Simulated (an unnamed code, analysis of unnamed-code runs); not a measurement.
# monolayer Bi with a O adatom (hollow): binding, spin and levels, part 3 of 3

What does the O adatom (hollow) do on monolayer Bi: height, moment, energy and levels? Model: a cell of 18 host atoms with 1 O put in.

unnamed code; plane-wave PAW DFT, PBE; supercells relaxed in a periodic cell with vacuum, the primitive cell and the final single points with the Coulomb interaction cut along the normal.

So far. Step 4 (Band edges against the vacuum level): The band edges were searched for over the zone, on the density of this mesh. The valence top lies 4.16 eV and the conduction bottom 3.59 eV below the vacuum level: a gap of 0.57 eV. Step 5 (Relaxing the neutral defect): With the common shift of the atoms taken out, the largest displacement is 0.71 Å, and the sheet with its defect is 1.33 Å thicker than the perfect one.

### Step 6. Energies and states on the vacuum scale

Level of this step: plane-wave PAW DFT, PBE, Coulomb cut-off along the normal; single point of a defect in a monolayer on the structure relaxed with PBE (unnamed code).

Single points with the cut-off give energies without the images along the normal, and levels against the vacuum; the images in the plane remain.

The cell differs from the one that the last finished run ended in (c 21.000 → 35.000 Å).

q0.point.pbe/input.yaml reads:

```yaml
crystal:
  lattice:
    - [13.02824018, 0.0, 0.0]
    - [-6.51412009, 11.28278696, 0.0]
    - [0.0, 0.0, 35.0]
  atoms:
    - { symbol: Bi, position: [-0.00187563, 0.33121834, 0.52107887] }
    - { symbol: Bi, position: [0.21787505, 0.11899625, 0.47955072] }
    - { symbol: Bi, position: [-0.03850678, 0.63383762, 0.5307856] }
[... 6 atom lines left out ...]
    - { symbol: Bi, position: [0.55384521, 0.44026917, 0.47665145] }
[... 2 atom lines left out ...]
    - { symbol: Bi, position: [0.68434256, 0.36292386, 0.53203278] }
[... 1 atom line left out ...]
    - { symbol: Bi, position: [0.67237372, 0.66115371, 0.52610687] }
[... 2 atom lines left out ...]
    - { symbol: Bi, position: [0.89378695, 0.77533837, 0.47662655] }
    - { symbol: O, position: [0.78842748, 0.53803808, 0.55645135] }
  periodic: [true, true, false]
basis:
  ecutwfc: 420
  xc_grid: 2
hamiltonian:
  xc: pbe
kpoints:
  mp_grid: { grid: [2, 2, 1] }
scf:
  occupations: { method: fermi_dirac, width: 0.01 }
  max_iter: 60
output:
  forces: true
  eigenvalues: true
  eigenstates: { localisation: true }
  populations: true
  band_densities: [{ bands: [v1, v1] }, { bands: [c1, c1] }]
  dos: { e_range: [-4, 4], de: 0.05, method: smearing }
  write_density: true
  write_potential: true
  volumetric_format: npy
checkpoint:
  write: "../q0.point.pbe.run"
  compress: false
  write_wavefunctions: false
  write_every: 100000
```

Run with:

```bash
$ dft run input.yaml --threads 4 --pin off --max-ram 10362MiB --backend cpu --events-out ev --progress --plain --runs-dir out
```

Numbers of over 12 decimals in the logs are rounded to 6 here.

Output:

```text
[...]
Crystal: 19 atoms, lattice volume = 5144.820 Å³
Basis set: ecut = 420 eV, 100629 PW (Γ), exchange–correlation on 180×180×480 points (8 copies of the dense FFT grid, shifted against one another)
Bands: 166, of which v1, the nominal top of the filled ones, is band 138 counted from 1 (137 counted from 0)
Symmetry: 1 space group operations
[...]
k-points: 4
[...]
SCF iter   1: F=—  HF=-223701.527288 eV  |F-HF|=—  |Δ(HF+E_count)|=         —  Δρ=8.36e-4  dr2=1.01e-1  ethr=1.77e-3  ⟨swp⟩=10.8  Hψ=3199  notcnv=0  defer=55
[...]
SCF iter  11: F=-223701.537101 eV  HF=-223701.537101 eV  |F-HF|=2.21e-7  |Δ(HF+E_count)|=   6.91e-7  Δρ=7.44e-7  dr2=4.21e-8  ethr=3.62e-11  ⟨swp⟩=32.2  Hψ=7882  notcnv=0
SCF 1 converged in 11 iterations: F = -223701.537101 eV  dr2 = 4.21e-8
[...]
WARN: The output density's exchange-correlation potential varies sharply where the density is thin. Do not read a vacuum level from v_tot or v_xc, or from such a field of the output density. [...]
SCF converged after 11 iterations
Free energy (F): -223701.537101 eV
[...]
Internal energy: -223701.537101 eV  (E = F + TS)
E sigma→0 (E₀):  -223701.537101 eV
Fermi energy:    -3.918001 eV
[...]
--- Forces (eV/Å), atoms counted from 1 ---
  atom   1  Bi    -0.00135845     0.00078092     0.00015387
  atom   2  Bi     0.00132156     0.00105914     0.00066395
  atom   3  Bi     0.00209324    -0.00060381    -0.00194509
  atom   4  Bi    -0.00129855    -0.00050926    -0.00095613
  atom   5  Bi     0.00046910     0.00029283    -0.00234757
  atom   6  Bi    -0.00154702     0.00102893    -0.00053501
  atom   7  Bi    -0.00081596    -0.00022441    -0.00241269
  atom   8  Bi     0.00006064    -0.00031317     0.00200477
  atom   9  Bi     0.00082935    -0.00083083     0.00102029
  atom  10  Bi    -0.00027001    -0.00150641     0.00082753
  atom  11  Bi    -0.00044656     0.00130426     0.00318111
  atom  12  Bi    -0.00186733     0.00203395    -0.00473584
  atom  13  Bi     0.00147306    -0.00517396    -0.00262508
  atom  14  Bi    -0.00048117     0.00042032     0.00114011
  atom  15  Bi    -0.00098271     0.00147349     0.00278540
  atom  16  Bi    -0.00079598    -0.00089524     0.00366316
  atom  17  Bi     0.00153546     0.00051963     0.00023815
  atom  18  Bi     0.00024862    -0.00116036     0.00101857
  atom  19  O      0.00181474     0.00231165    -0.00112124
  max |Σ_I F_I| component: 1.83e-5 eV/Å
--- Band table (eV) ---
[...]
[... further k-points left out ...]
  ° read free of the cell's end (the report's vacuum.weakly_bound_levels)
--- Löwdin populations: 19 sites ---
  site symbol       q [e]
     0     Bi     14.9692
     1     Bi     14.9555
     2     Bi     14.5037
     3     Bi     14.9643
     4     Bi     14.9714
     5     Bi     14.9802
     6     Bi     14.9697
     7     Bi     14.9785
     8     Bi     14.9815
     9     Bi     15.0093
    10     Bi     14.9562
    11     Bi     14.9753
    12     Bi     14.5133
    13     Bi     14.9608
    14     Bi     14.8244
    15     Bi     15.0470
    16     Bi     14.9772
    17     Bi     15.0151
    18      O      6.7809
  spilling = 0.002414 (of n_electrons = 276.000000)
--- Band densities, each state counted as filled ---
  window                                       electrons  max residual (eV)  cut levels
  bands: [v1, v1]                               2.000000             3.5e-9           0
  bands: [c1, c1]                               2.000000             3.9e-4           0
```

Run time: 1.7 min. Hardware: 4 threads of Arm Neoverse V2, shared host; peak memory 6.6 GiB.

With the cut-off the largest force on the relaxed structure is 0.006 eV/Å, so the structure stays at rest.

From eigenstates.tsv, first k-point; energies on the run's zero. The participation number counts the atoms that a state is spread over, of 19; bands count from 0.

```csv
spin,band,energy (eV),occupation,participation,largest share on,share
both,132,-5.158,2.00,11.2,Bi11,0.15
both,133,-5.094,2.00,11.6,Bi16,0.17
both,134,-4.998,2.00,14.2,Bi18,0.11
both,135,-4.947,2.00,12.5,O19,0.14
both,136,-4.567,2.00,15.6,Bi10,0.09
both,137,-4.291,2.00,18.1,Bi1,0.08
both,138,-3.545,0.00,15.5,Bi2,0.10
both,139,-3.329,0.00,16.2,Bi15,0.10
both,140,-3.320,0.00,13.8,Bi8,0.13
both,141,-3.223,0.00,13.0,Bi1,0.10
both,142,-3.025,0.00,15.0,Bi9,0.10
```

Under PBE at the first k-point of a 2×2×1 Γ-centred mesh, the highest filled state is spread over 18 of 19 atoms, and the lowest empty one, 0.75 eV above it, is spread over 16 of 19 atoms.

Valence electrons by atom (Löwdin), nearest atoms first, with the excess over far atoms of the same element, which can also hold differences between inequivalent host sites (the log counts sites from 0):

```csv
atom,distance from the centre (Å),electrons,excess
O19,0.35,6.781,-
Bi3,2.21,14.504,-0.466
Bi13,2.29,14.513,-0.457
Bi15,2.55,14.824,-0.146
Bi18,3.63,15.015,0.045
Bi10,3.66,15.009,0.039
Bi16,3.79,15.047,0.077
Bi5,5.06,14.971,0.001
```

Smooth density of the highest filled band in the ca plane at fractional y = 0.556, through the centre, with atoms of O within 0.45 Å of it.

Values in units of 1e-2 Å⁻³, 13 rows by 16 columns, each cell a mean:
```
0.0 0.0 0.0 0.0 0.2 0.6 0.7 1.2 0.8 0.1 0.0 0.0 0.0 0.0 0.0 0.0
0.0 0.0 0.0 0.0 0.2 0.3 0.3 0.3 0.3 0.0 0.0 0.0 0.0 0.0 0.0 0.0
0.0 0.0 0.0 0.0 0.0 0.0 0.0 0.2 2.2 0.0 0.0 0.0 0.0 0.0 0.0 0.0
0.0 0.0 0.0 0.0 0.0 0.1 0.1 0.4 0.7 0.0 0.0 0.0 0.0 0.0 0.0 0.0
0.0 0.0 0.0 0.0 0.3 0.9 0.9 0.7 0.2 0.0 0.0 0.0 0.0 0.0 0.0 0.0
0.0 0.0 0.0 0.0 0.3 0.8 0.8 0.4 0.1 0.0 0.0 0.0 0.0 0.0 0.0 0.0
0.0 0.0 0.0 0.0 0.0 0.1 0.1 0.0 0.0 0.0 0.0 0.0 0.0 0.0 0.0 0.0
0.0 0.0 0.0 0.0 0.0 0.0 0.0 0.0 0.0 0.0 0.0 0.0 0.0 0.0 0.0 0.0
0.0 0.0 0.0 0.0 0.1 0.2 0.2 0.1 0.0 0.0 0.0 0.0 0.0 0.0 0.0 0.0
0.0 0.0 0.0 0.0 0.2 0.4 0.5 0.3 0.1 0.0 0.0 0.0 0.0 0.0 0.0 0.0
0.0 0.0 0.0 0.0 0.1 0.2 0.2 0.1 0.0 0.0 0.0 0.0 0.0 0.0 0.0 0.0
0.0 0.0 0.0 0.0 0.0 0.0 0.0 0.0 0.0 0.0 0.0 0.0 0.0 0.0 0.0 0.0
0.0 0.0 0.0 0.0 0.1 0.2 0.2 0.3 0.2 0.0 0.0 0.0 0.0 0.0 0.0 0.0
```
Columns run along c (16.0 Å, from fractional 0.32 to 0.78 of the cell), rows up along a (13.0 Å). Atoms in or near the plane, at fractional coordinates: O at (0.56, 0.79).

Smooth density of the lowest empty band in the ca plane at fractional y = 0.556, through the centre, with atoms of O within 0.45 Å of it.

Ten steps, logarithmic in the rise over the least value, from '0' (0.000 Å⁻³) to '9' (0.058 Å⁻³), each cell a mean:
```
00000000011223323466654321100000000000000000
00000000011111102466655432100000000000000000
00000000000111123456654221110000000000000000
00000000000011223344347631110000000000000000
00000000000111122221379853210000000000000000
00000000000111111000145653210000000000000000
00000000000111111111012332210000000000000000
00000000000111112333222222110000000000000000
00000000000111123444433322110000000000000000
00000000000111123344433322100000000000000000
00000000000111111223333221100000000000000000
00000000000111100011222211000000000000000000
00000000000111111111111111000000000000000000
00000000001111111101111110000000000000000000
00000000001111100001111110000000000000000000
00000000001110001111122111000000000000000000
00000000001111233332122111000000000000000000
00000000001111344332111110000000000000000000
00000000000001222210001100000000000000000000
00000000000100000000000000000000000000000000
00000000001111111111111000000000000000000000
00000000011222333333221100000000000000000000
00000000011233344444332100000000000000000000
00000000012233344455543210000000000000000000
```
Columns run along c (16.0 Å, from fractional 0.32 to 0.78 of the cell), rows up along a (13.0 Å). Atoms in or near the plane, at fractional coordinates: O at (0.56, 0.79).

Electrostatic potential energy in the ca plane at fractional y = 0.556, through the centre, with atoms of O within 0.45 Å of it. With pseudopotentials it is smooth inside the atoms' cores, unlike the true potential.

Values in eV, 13 rows by 16 columns, each cell a mean:
```
 0.0  0.0 -0.1 -0.4 -2.3 -4.7 -5.9 -7.6 -4.9 -0.4  0.2  0.2  0.1  0.1  0.1  0.1
 0.0  0.0 -0.1 -0.3 -1.5 -2.9 -5.1 -7.4 -4.9  0.3  0.4  0.3  0.2  0.1  0.1  0.1
 0.0  0.0  0.0 -0.2 -0.5 -0.8 -1.1 -3.9 -7.6 -0.1  0.4  0.4  0.2  0.1  0.1  0.1
 0.0  0.0  0.0 -0.1 -0.6 -1.3 -1.4 -1.6 -2.0  0.4  0.4  0.3  0.2  0.1  0.1  0.1
 0.0  0.0  0.0 -0.2 -1.8 -5.1 -5.5 -6.6 -1.8  0.2  0.3  0.2  0.1  0.1  0.1  0.1
 0.0  0.0  0.0 -0.2 -1.7 -4.7 -4.5 -5.3 -1.7 -0.1  0.1  0.1  0.1  0.1  0.1  0.0
 0.0  0.0  0.0 -0.1 -0.6 -1.1 -0.9 -1.1 -0.6 -0.1  0.0  0.0  0.0  0.0  0.0  0.0
 0.0  0.0  0.0 -0.2 -0.6 -0.8 -0.7 -0.9 -0.4 -0.1  0.0  0.0  0.0  0.0  0.0  0.0
 0.0  0.0 -0.1 -0.4 -2.2 -4.6 -3.4 -2.8 -0.8 -0.1  0.0  0.0  0.0  0.0  0.0  0.0
 0.0 -0.1 -0.1 -0.5 -3.8 -7.4 -5.3 -3.8 -1.0 -0.1  0.0  0.0  0.0  0.0  0.0  0.0
 0.0 -0.1 -0.1 -0.3 -1.5 -2.8 -1.7 -1.3 -0.5 -0.1  0.0  0.0  0.0  0.0  0.0  0.0
-0.1 -0.1 -0.1 -0.2 -0.4 -0.5 -0.4 -0.6 -0.4 -0.1  0.0  0.0  0.0  0.0  0.0  0.0
 0.0 -0.1 -0.1 -0.2 -0.9 -1.6 -1.8 -3.0 -1.4 -0.2  0.0  0.1  0.1  0.1  0.0  0.0
```
Columns run along c (16.0 Å, from fractional 0.32 to 0.78 of the cell; values clipped at the 3rd and 97th percentile), rows up along a (13.0 Å). Atoms in or near the plane, at fractional coordinates: O at (0.56, 0.79).

Formation energy from total energies, with O (O2 molecule) as references:

```csv
total moment (μB),formation energy (eV)
0,-0.80
```

### Step 7. Outcome

* valence top of the perfect sheet below vacuum: 4.16 eV
* gap of the perfect sheet (PBE): 0.57 eV
* largest displacement, common shift taken out: 0.71 Å
* height of the adatom over the sheet's highest atom: 0.85 Å
* shortest bond of the adatom: Bi 2.15 Å
* formation energy, elements as references (PBE): -0.80 eV
* moment of the lowest state among those obtained: 0 μB

**Reading.** Under PBE the neutral adatom costs -0.80 eV against the perfect sheet and the elements' reference phases, so it is downhill from them, without spin polarisation, the only state obtained. No energy on this scale was obtained at 2 μB, so a lower state may exist and the spin state is open. Not obtained: relaxation, charge 0 at 2 μB (time limit) and single point, charge 0, PBE0 at 0 μB (time limit). Limits: the images lie 13.0 Å apart in the plane; semilocal functionals make the gap too small and spread bound carriers; Kohn–Sham levels are not transition levels, and excitons, strong in sheets, are left out; spin–orbit coupling, which matters for the heavy atoms here, is left out; the binding of the gas molecule that sets a chemical potential is uncorrected; a free-standing sheet, no substrate.

[Logs are printed without paths, hosts, clocks, repeated set-up lines and the standing remarks that a program may print on its own settings, such as how far it seeks lower states.]

[Hosts, paths, dates, database ids (printed as entryN), source tags and the programs' standing remarks are cut or masked in the printed files.]

[Maps of the electrostatic potential energy from the unnamed code leave out the sawtooth potential of an applied field or a dipole correction, so their vacuum need not be flat.]
